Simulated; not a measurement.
# BaC2 after a short run at 150 K: unfolded bands, part 2 of 3

How much of the parent's band structure survives atomic motion in BaC2 after a short run at 150 K? Spin–orbit coupling is left out of the bands unless a step names it.

DFT, LDA, plane-wave PAW, default files, scalar-relativistic.

So far. Step 2 (Dynamics at 150 K): Mean square displacement at the end: Ba 0.0017 Å², C 0.016 Å².

### Step 3. Effective bands

The supercell folds the bands of 8 small cells together. Projecting each state on the small cell's wave vectors undoes that and gives the initial-state part of what angle-resolved photoemission maps, without matrix elements.

input.yaml reads:

```yaml
crystal:
  lattice:
    - [8.814084, 0.0, 0.0]
    - [0.0, 8.814084, 0.0]
    - [4.407042, -4.407042, 7.268986]
  atoms:
    - { symbol: Ba, position: [0.0046191721, 0.0056398215, 0.005627871] }
    - { symbol: Ba, position: [0.0005280376, -0.0022581464, 0.499882753] }
    - { symbol: Ba, position: [0.5026458866, -0.0031536923, -0.0015210206] }
    - { symbol: Ba, position: [0.500676197, 0.0006828743, 0.4980511372] }
    - { symbol: Ba, position: [0.0012306621, 0.4977825634, -0.0011851482] }
    - { symbol: Ba, position: [-0.0054741988, 0.5039484239, 0.5066927123] }
    - { symbol: Ba, position: [0.4970865242, 0.4972884944, 0.0011522931] }
    - { symbol: Ba, position: [0.5006903374, 0.4967765534, 0.4957071424] }
    - { symbol: C, position: [0.7850890037, 0.2289501467, 0.4214472096] }
    - { symbol: C, position: [0.7982274592, 0.2261124414, 0.9222083922] }
    - { symbol: C, position: [0.3013033655, 0.2116116356, 0.4062021141] }
    - { symbol: C, position: [0.296021395, 0.2062110396, 0.9149014199] }
    - { symbol: C, position: [0.7940329722, 0.7090101393, 0.411918018] }
    - { symbol: C, position: [0.7843308721, 0.6981020188, 0.9097542551] }
    - { symbol: C, position: [0.2805374271, 0.7045837961, 0.4200652377] }
    - { symbol: C, position: [0.3050684362, 0.7286579748, 0.9227300162] }
    - { symbol: C, position: [0.6948745514, 0.2864699177, 0.5926235156] }
    - { symbol: C, position: [0.6997071444, 0.3076514103, 0.0951169293] }
    - { symbol: C, position: [0.22207455, 0.2899439235, 0.5785171206] }
    - { symbol: C, position: [0.2117018366, 0.2928615282, 0.0886651044] }
    - { symbol: C, position: [0.718592339, 0.8098513661, 0.5821205732] }
    - { symbol: C, position: [0.7122787869, 0.789913701, 0.080938452] }
    - { symbol: C, position: [0.202830999, 0.8008090617, 0.5929633114] }
    - { symbol: C, position: [0.1930745659, 0.7794927134, 0.083102804] }
kpoints:
  mp_grid: { grid: [4, 4, 4] }
scf:
  occupations: { method: fermi_dirac, width: 0.02 }
  n_extra_bands: 28
hamiltonian:
  xc: lda
  pseudopotentials: { kind: paw }
output:
  forces: true
  stress: true
  dos:
    projected:
      site_lists:
        Ba: [0, 1, 2, 3, 4, 5, 6, 7]
        C: [8, 9, 10, 11, 12, 13, 14, 15, 16, 17, 18, 19, 20, 21, 22, 23]
    de: 0.05
    e_range: [-30, 12]
    method: { smearing: { sigma: 0.1, scheme: gaussian } }
  eigenstates:
    kpoints:
      - [0.0, 0.0, 0.0]
      - [0.1, 0.1, 0.0]
      - [0.2, 0.2, 0.0]
      - [0.3, 0.3, 0.0]
      - [0.4, 0.4, 0.0]
      - [0.5, 0.5, 0.0]
      # [... 27 more points ...]
      - [0.474318, 0.0, 0.237159]
      - [-0.367576, 0.0, 0.316212]
    e_range: [-7.0, 6.0]
    unfold: { supercell_matrix: [[0, 2, 2], [2, 0, 2], [0, 2, 0]] }
```

Command:

```sh
$ dft run input.yaml --threads 2 --pin off --max-ram 6144MiB --backend cpu --events-out ev --progress --plain --runs-dir out
```

Numbers of over 12 decimals in the logs are rounded to 6 here.

The program printed:

```text
[...]
Crystal: 24 atoms, lattice volume = 564.714 Å³
Basis set: ecut = 420 eV, 11005 PW (Γ)
Bands: 100, of which v1, the nominal top of the filled ones, is band 72 counted from 1 (71 counted from 0)
Symmetry: 1 space group operations
[...]
k-points: 36 of 64 (time reversal used)
[...]
SCF iter   1: F=—  HF=-50118.867711 eV  |F-HF|=—  |Δ(HF+E_count)|=         —  Δρ=5.46e-3  dr2=2.00e-1  ethr=1.77e-3  ⟨swp⟩=7.6  Hψ=18215  notcnv=0  defer=429
[...]
SCF iter   9: F=-50118.800361 eV  HF=-50118.800361 eV  |F-HF|=8.29e-10  |Δ(HF+E_count)|=   6.51e-9  Δρ=1.18e-6  dr2=1.01e-8  ethr=6.94e-11  ⟨swp⟩=16.4  Hψ=24128  notcnv=0
SCF 1 converged in 9 iterations: F = -50118.800361 eV  dr2 = 1.01e-8
[...]
NSCF: frozen V_eff on 35 k-points
SCF converged after 9 iterations
Free energy (F): -50118.800361 eV
[...]
Internal energy: -50118.800361 eV  (E = F + TS)
E sigma→0 (E₀):  -50118.800361 eV
Fermi energy:    5.126943 eV
[...]
--- Forces (eV/Å), atoms counted from 1 ---
  atom   1  Ba    -0.09507445     0.05017074    -0.01604953
  atom   2  Ba    -0.03523212     0.05986009     0.14520756
  atom   3  Ba     0.06149195     0.18812156    -0.15311396
  atom   4  Ba     0.06790488    -0.07265050     0.17340669
  atom   5  Ba     0.02289986     0.02274863     0.09263999
  atom   6  Ba    -0.00102465     0.04411466    -0.29973951
  atom   7  Ba     0.00088555    -0.02316254     0.03969179
  atom   8  Ba     0.06487963     0.19135905     0.08151505
  atom   9  C      0.05770235    -0.22338222     0.82295461
  atom  10  C     -0.02705368    -0.16025024     0.27016297
  atom  11  C     -0.11333852    -0.15116081    -0.01241802
  atom  12  C     -0.07137682    -0.01283561     0.42434833
  atom  13  C     -0.16127518    -0.23537931    -0.70882053
  atom  14  C      0.02089619    -0.00044086    -0.33732374
  atom  15  C      0.08888300     0.13060156     0.36007948
  atom  16  C      0.55454202     0.49702475    -2.47948249
  atom  17  C      0.08201899     0.13612058    -0.95847538
  atom  18  C      0.01974980    -0.10698280    -0.48189754
  atom  19  C     -0.05971106     0.05785662     0.12646863
  atom  20  C     -0.09386936    -0.03609812    -0.44073883
  atom  21  C      0.10436035     0.02960980     0.75758417
  atom  22  C      0.09529965     0.11125201     0.47692542
  atom  23  C     -0.02672774    -0.05284866    -0.35067539
  atom  24  C     -0.55683086    -0.44365567     2.46784040
  max |Σ_I F_I| component: 9.02e-5 eV/Å
--- Stress (GPa, compression-positive) ---
       -3.375886       0.186741      -0.168469
        0.186741      -3.395022      -0.290652
       -0.168469      -0.290652      -3.604778
  P = ⅓ Tr σ = -3.4586 GPa (-34.586 kbar)
--- Band table (eV; the first three rows and the last of 36) ---
  k-point 0: bands = [... 68 lower, 4.2624, 4.2805, 4.3256, 4.3493, 5.8625, 5.9713, 6.9389, 7.5844, ... 24 higher]
  k-point 1: bands = [... 68 lower, 3.9926, 4.0467, 4.0641, 4.2155, 6.2680, 6.3499, 7.0544, 7.7586, ... 24 higher]
  k-point 2: bands = [... 68 lower, 4.0300, 4.0585, 4.2757, 4.2808, 7.1707, 7.2882, 7.3044, 7.3615, ... 24 higher]
  k-point 35: bands = [... 68 lower, 4.2104, 4.2235, 4.2656, 4.2963, 6.5334, 6.6606, 7.7684, 7.8222, ... 24 higher]
```

It took 7 min on 2 threads of Arm Neoverse V1, shared host; peak memory 2.3 GiB; 14 min of CPU time.

Numbers from this step:

```yaml
free_energy: -50118.8004 eV
fermi_energy: 5.127 eV
pressure: -3.459 GPa
gap_on_the_k_mesh: 1.513 eV
zero_of_energy: valence-band maximum
share_of_occupied_states_in_no_projected_shell: 0.013 of the occupied states in the window
```

A(k,E), total over k along the path and E. Zero: valence-band maximum.

Ten even steps from '0' (0.0 eV⁻¹) to '9' (3.2 eV⁻¹), each cell a mean:
```
310174211000144554323334444683
213653330000002662131111493123
244510011000002445123244610003
225300002000027444522314400002
564000000300471014664566000011
960000000168610000379984100020
014100000231000000000000355410
000340003200000000000000000000
000003442000000000000000000000
000000000000000000000000000000
000000000000000000000000000000
000000002444444453000001444443
742246774100000001445766222112
467865678999631012575577999973
655543100000368888534400000026
544443431000000110013410000000
000111113444321012431133344445
000000000000134432000001200000
000000000000000000000000000000
000000000000000000000000000000
000000000000000000000000000000
000000000000000000000000000000
```
Columns: k along the path (Å⁻¹) from 0 to 4.30 (not evenly spaced); rows upwards: E (eV) from -5.92 to 6.25.

Peaks of A(k,E) at the labelled points: for each region the eleven nearest the zero at most, each over 6 % of that point's highest, and the highest may be left out; weight and spread sum the levels within three half widths or 0.3 eV, so near peaks share levels. Peaks of the spectral function, the first 40 of 56 rows:

```csv
point,weight on,E (eV),A (1/eV),weight near the peak,rms spread of levels (eV)
Γ,total,-2.4,5.344,0.902,0.04
Γ,total,-1.72,6.302,1.053,0.056
Γ,total,-0.92,11.52,1.964,0.032
Γ,total,3.24,11.97,1.903,0.006
Γ,total,3.66,6.216,0.954,0
Γ,total,4.36,2.294,0.622,0.113
Γ,total,4.68,2.835,0.648,0.064
Γ,total,5.32,1.887,0.4,0.072
Γ,total,5.94,2.308,0.674,0.072
Γ,total,6.06,2.127,0.674,0.072
X,total,-2.54,4.536,0.954,0.057
X,total,-1.68,0.415,0.06,0.105
X,total,-1.24,6.085,1.82,0.135
X,total,-0.96,6.268,2.901,0.207
X,total,-0.72,6.342,1.902,0.116
X,total,1.52,5.837,0.977,0.027
X,total,5.32,2.7,0.828,0.105
X,total,5.5,2.422,0.853,0.129
X,total,5.78,0.531,0.625,0.234
X,total,5.96,0.909,0.287,0.101
X,total,6.06,0.773,0.287,0.101
P,total,-3,4.487,0.994,0.074
P,total,-1.16,11.3,1.941,0.031
P,total,-0.06,5.735,0.978,0.056
P,total,2.84,2.692,1.693,0.084
P,total,2.96,6.161,1.925,0.112
P,total,3.2,2.159,1.652,0.093
N,total,-3.36,3.844,0.984,0.054
N,total,-3.26,3.063,0.984,0.054
N,total,-2.02,5.597,0.955,0.019
N,total,-1.68,5.802,1.009,0.049
N,total,-0.06,5.029,0.969,0.035
N,total,4.48,3.449,0.967,0.076
N,total,4.62,2.715,0.967,0.076
N,total,5.1,3.383,1.401,0.09
N,total,5.22,4.319,1.883,0.137
N,total,5.32,3.854,1.883,0.137
N,total,5.46,2.98,1.443,0.106
M,total,-2.82,5.788,0.937,0.044
M,total,-1.06,11.7,1.948,0.027
```

Edge weights, by row:

```csv
state (among the solved points),E (eV),k1,k2,k3,weight
valence top,0,0,0.5,0.5,0.593
valence top,0,0,0.5,0,0.178
valence top,0,0.5,0,0,0.124
valence top,0,0.5,0.5,0.5,0.073
conduction bottom,1.513,0,0,0.5,0.91
conduction bottom,1.513,0.5,0.5,0,0.07
```

The DOS has structure finer than the step of the table below, so its rows give means over 2 eV, whole bins alone (the curve runs from -27.9 to 5.50 eV). Peaks (eV: height): total -26.0: 58.7, -12.4: 32.5, -11.1: 99.3, -1.3: 37.7; C 2p -3.1: 11.9, -1.6: 30.8, -1.3: 35.1, -0.1: 16.9; Ba 5p -11.1: 95.2; C 2s -12.4: 16.7, -10.6: 6.89, -3.1: 11.2, -0.1: 5.23; Ba 6s -12.3: 1.35, -3.2: 1.86, -1.9: 2.03, -0.1: 1.20.

* holds the states left over by the projection beside any projected weight of its own. The DOS by E, zero at the valence-band maximum; means over each step; 7 of 8 lines; values in states/eV/cell:

```csv
E (eV),total,C 2p,Ba 5p,C 2s,Ba 6s,Ba 5d*,Ba 6p
-26,8.00,0.145,1.7e-4,0.00998,0.0889,0,0
-24,0,0,0,0,0,0,0
-22,0,0,0,0,0,0,0
-20,0,0,0,0,0,0,0
-18,0,0,0,0,0,0,0
-16,0,0,0,0,0,0,0
-14,0,0,0,0,0,0,0
-12,22.3,1.85,15.7,4.41,0.345,0.00643,0
-10,9.69,0.751,7.58,1.33,0.0104,0.0259,0
-8,0,0,0,0,0,0,0
-6,0,0,0,0,0,0,0
-4,3.68,1.69,0,1.58,0.276,0.0718,0.0504
-2,20.0,16.2,0,2.20,0.676,0.397,0.462
0,8.35,5.80,0,1.45,0.510,0.438,0.148
2,2.99,1.49,0,0.0224,0.0184,1.46,0.00158
4,12.2,4.93,0,0.127,0.313,6.87,0.0117
```

This run's widths, added to any smearing of the DOS itself: Gaussian 0.15 eV, Lorentzian 0.1 eV. Intensity against binding energy, zero at the valence-band maximum; values in % of the maximum within 13 eV:

```csv
binding energy (eV),21.2 eV,40.8 eV,1253.6 eV,1486.7 eV,5950 eV
0,31.1,25.6,1.60,1.38,0.545
2,44.2,33.1,0.695,0.610,0.396
4,0.835,0.794,0.0863,0.0767,0.0438
6,0.151,0.183,0.0520,0.0505,0.0458
8,0.0670,0.203,0.123,0.121,0.117
10,-,1.60,1.26,1.25,1.22
12,-,14.3,5.16,4.88,3.88
14,-,0.310,0.179,0.175,0.163
16,-,0.0882,0.0568,0.0560,0.0549
18,-,0.0447,0.0321,0.0318,0.0335
20,-,0.0283,0.0267,0.0265,0.0313
22,-,0.0211,0.0359,0.0358,0.0479
24,-,0.0227,0.112,0.112,0.163
26,-,5.06,60.8,61.0,91.0
```

Maxima picked by a test of local sharpness, so broad peaks and shoulders can be missing; peaks within 0.45 eV of a curve's cut are left out. Valence peaks, by row:

```csv
photon energy (eV),binding energy (eV),height (% of the maximum within 13 eV),main shell,its share (%)
21.2,3.072,41.59,C 2p,77.81
21.2,1.622,90.84,C 2p,97.72
21.2,1.272,100,C 2p,98.28
21.2,0.1723,49.62,C 2p,87.5
40.8,25.97,5.264,Ba 5s,64.82
40.8,12.37,46.59,C 2s,55.97
40.8,11.12,100,Ba 5p,91.6
40.8,3.072,41.87,C 2p,56.91
40.8,1.622,67.04,C 2p,97.49
40.8,1.272,73.58,C 2p,98.34
40.8,0.1723,40.8,C 2p,78.36
1254,25.97,63.19,Ba 5s,99.84
1254,12.37,17.03,Ba 5p,64.02
1254,11.12,100,Ba 5p,99.38
1254,3.072,4.499,C 2s,88.59
1487,25.97,63.46,Ba 5s,99.85
1487,12.37,16.09,Ba 5p,67.82
1487,11.12,100,Ba 5p,99.48
5950,25.97,94.64,Ba 5s,99.88
5950,12.37,12.8,Ba 5p,85.52
5950,11.12,100,Ba 5p,99.81
```

The intensity has structure finer than the step of the table below, so its rows give means over 1 eV, whole bins alone (the curve runs from -27.9 to 1.40 eV). Peaks (eV: height): C K -12.4: 12.2, -3.0: 31.2, -1.4: 99.8; C K, E along x -1.4: 143; C K, E along y -1.4: 142; C K, E along z -12.4: 34.8, -10.7: 20.4, -3.0: 85.1, -0.3: 110.

Shapes are the site's partial DOS without matrix elements, which overweights lines from ligand s bands. The intensity by emission energy less the core level's binding energy, zero at the valence-band maximum; means over each step; values in % of the unpolarised maximum:

```csv
emission energy less the core level's binding energy (eV),C K,"C K, E along x","C K, E along y","C K, E along z"
-27,0.0454,0.0428,0.0427,0.0508
-26,0.951,0.914,0.910,1.03
-25,0.0567,0.0535,0.0531,0.0635
-24,0.0107,0.00896,0.00895,0.0142
-23,0.00902,0.00707,0.00708,0.0129
-22,0.00918,0.00690,0.00692,0.0137
-21,0.0100,0.00726,0.00728,0.0155
-20,0.0113,0.00792,0.00795,0.0182
-19,0.0132,0.00885,0.00888,0.0220
-18,0.0160,0.0101,0.0101,0.0277
-17,0.0201,0.0117,0.0118,0.0369
-16,0.0273,0.0141,0.0142,0.0534
-15,0.0421,0.0179,0.0181,0.0904
-14,0.0927,0.0263,0.0267,0.225
-13,3.12,0.249,0.264,8.85
-12,7.01,0.958,1.01,19.1
-11,7.16,3.36,3.39,14.7
-10,1.48,0.282,0.306,3.84
-9,0.101,0.0569,0.0574,0.188
-8,0.0838,0.0613,0.0616,0.129
-7,0.0997,0.0804,0.0806,0.138
-6,0.145,0.118,0.119,0.197
-5,0.264,0.200,0.201,0.390
-4,1.89,0.558,0.578,4.53
-3,23.5,3.88,4.02,62.7
-2,52.6,71.1,70.9,15.8
-1,67.8,82.5,82.3,38.6
0,25.1,4.13,4.32,66.8
```

Shapes are the site's partial DOS without matrix elements, which overweights lines from ligand s bands. Emission peaks, by row:

```csv
line,energy (eV),height (%)
C K,-12.37,12.32
C K,-10.87,8.626
C K,-2.972,31.31
C K,-1.422,100
C K,-0.3223,41.24
"C K, E along x",-1.422,143.5
"C K, E along y",-1.422,142.7
"C K, E along z",-12.37,35.19
"C K, E along z",-10.72,20.54
"C K, E along z",-2.972,85.44
"C K, E along z",-1.672,14.28
"C K, E along z",-0.2723,110.3
```

The broadened DOS, unweighted empty DOS by E, zero at the valence-band maximum; read off at these points:

E (eV), broadened DOS, unweighted empty DOS (states/eV/cell) and a bar:
```
    -0.95        0.0 
    -0.75        0.0 
    -0.55        0.0 
    -0.35        0.0 
    -0.15        0.0 
    -0.05        0.0 
     0.05        0.0 
     0.25        0.0 
     0.45        0.0 
     0.65        0.0 
     0.85        0.0 
     1.05        0.0 
     1.25        0.1 
     1.45        0.4 #
     1.65        1.1 ##
     1.85        2.1 ####
     2.05        2.9 #####
     2.25        3.5 ######
     2.45        4.5 ########
     2.65        6.2 ###########
     2.85        7.4 #############
     3.05        8.2 ##############
     3.25        9.1 ################
     3.45       10.3 ##################
     3.65       11.9 #####################
     3.85       13.0 #######################
     4.05       12.0 #####################
     4.25       10.4 ##################
     4.45       11.9 #####################
     4.65       15.3 ###########################
     4.85       17.0 ##############################
```

The spectra weight each projected shell by its atomic cross section (Dirac–Hartree–Slater) and angular factor, for linear light with the analyser at 0° from the polarisation. Broadening, on top of any smearing of the DOS itself: a Gaussian of 0.15 eV and a Lorentzian of 0.1 eV plus 0 times the binding energy (full widths), Fermi edge at 20 K. Curves are cut 10 eV under the photon energy, above any shell that the free atom's threshold puts out of reach, or at the lower edge of the window: 10 eV at 21.2 eV, 27.9 eV at 40.8 eV, 27.9 eV at 1253.6 eV, 27.9 eV at 1486.7 eV and 27.9 eV at 5950 eV. A star in tables and legends marks shells that hold the states left over by the projection (1.3 % of the filled ones), a stand-in for orbitals that the files don't project on. Dipole terms alone, which is rough above 3 keV; no background, satellites or final-state effects.

Share of each shell in the spectrum's area (%), by photon energy:

```csv
shell,21.2 eV,40.8 eV,1253.6 eV,1486.7 eV,5950 eV
Ba 5s,0.0,0.6,24.5,25.0,35.0
Ba 5p,0.0,26.4,64.5,65.5,61.6
C 2s,5.6,17.9,9.2,7.8,2.4
C 2p,91.9,54.2,0.4,0.3,0.0
Ba 5d*,2.4,0.8,0.9,0.8,0.2
```

States with weight above 0.08 nearest the zero at Γ of the zone, within the window kept, -3.4 to 6.3 eV (levels that the program groups as degenerate share a row):

```csv
E (eV),"weight, total"
-2.40,0.82
-1.72,0.94
-0.96,0.13
-0.95,0.20
-0.93,0.81
-0.92,0.79
3.23,0.97
3.25,0.94
3.65,0.95
4.36,0.33
```

States with weight above 0.08 nearest the zero at X of the zone, within the window kept, -3.4 to 6.3 eV (levels that the program groups as degenerate share a row):

```csv
E (eV),"weight, total"
-2.56,0.45
-2.51,0.44
-1.23,0.92
-0.96,0.55
-0.95,0.28
-0.93,0.11
-0.72,0.90
1.51,0.91
5.31,0.19
5.33,0.17
```

States with weight above 0.08 nearest the zero at P of the zone, within the window kept, -3.4 to 6.3 eV (levels that the program groups as degenerate share a row):

```csv
E (eV),"weight, total"
-2.98,0.46
-1.19,0.46
-1.17,0.46
-1.17,0.48
-1.16,0.46
-0.07,0.45
-0.07,0.47
2.82,0.27
2.94,0.35
2.96,0.44
```

[end of part 2 of 3]

[Logs are printed without paths, hosts, clocks, repeated set-up lines and the standing remarks that a program may print on its own settings, such as how far it seeks lower states.]

[Hosts, paths, dates, database ids (printed as entryN), source tags and the programs' standing remarks are cut or masked in the printed files.]

[Maps of the electrostatic potential energy from the program leave out the sawtooth potential of an applied field or a dipole correction, so their vacuum need not be flat; work functions include it.]
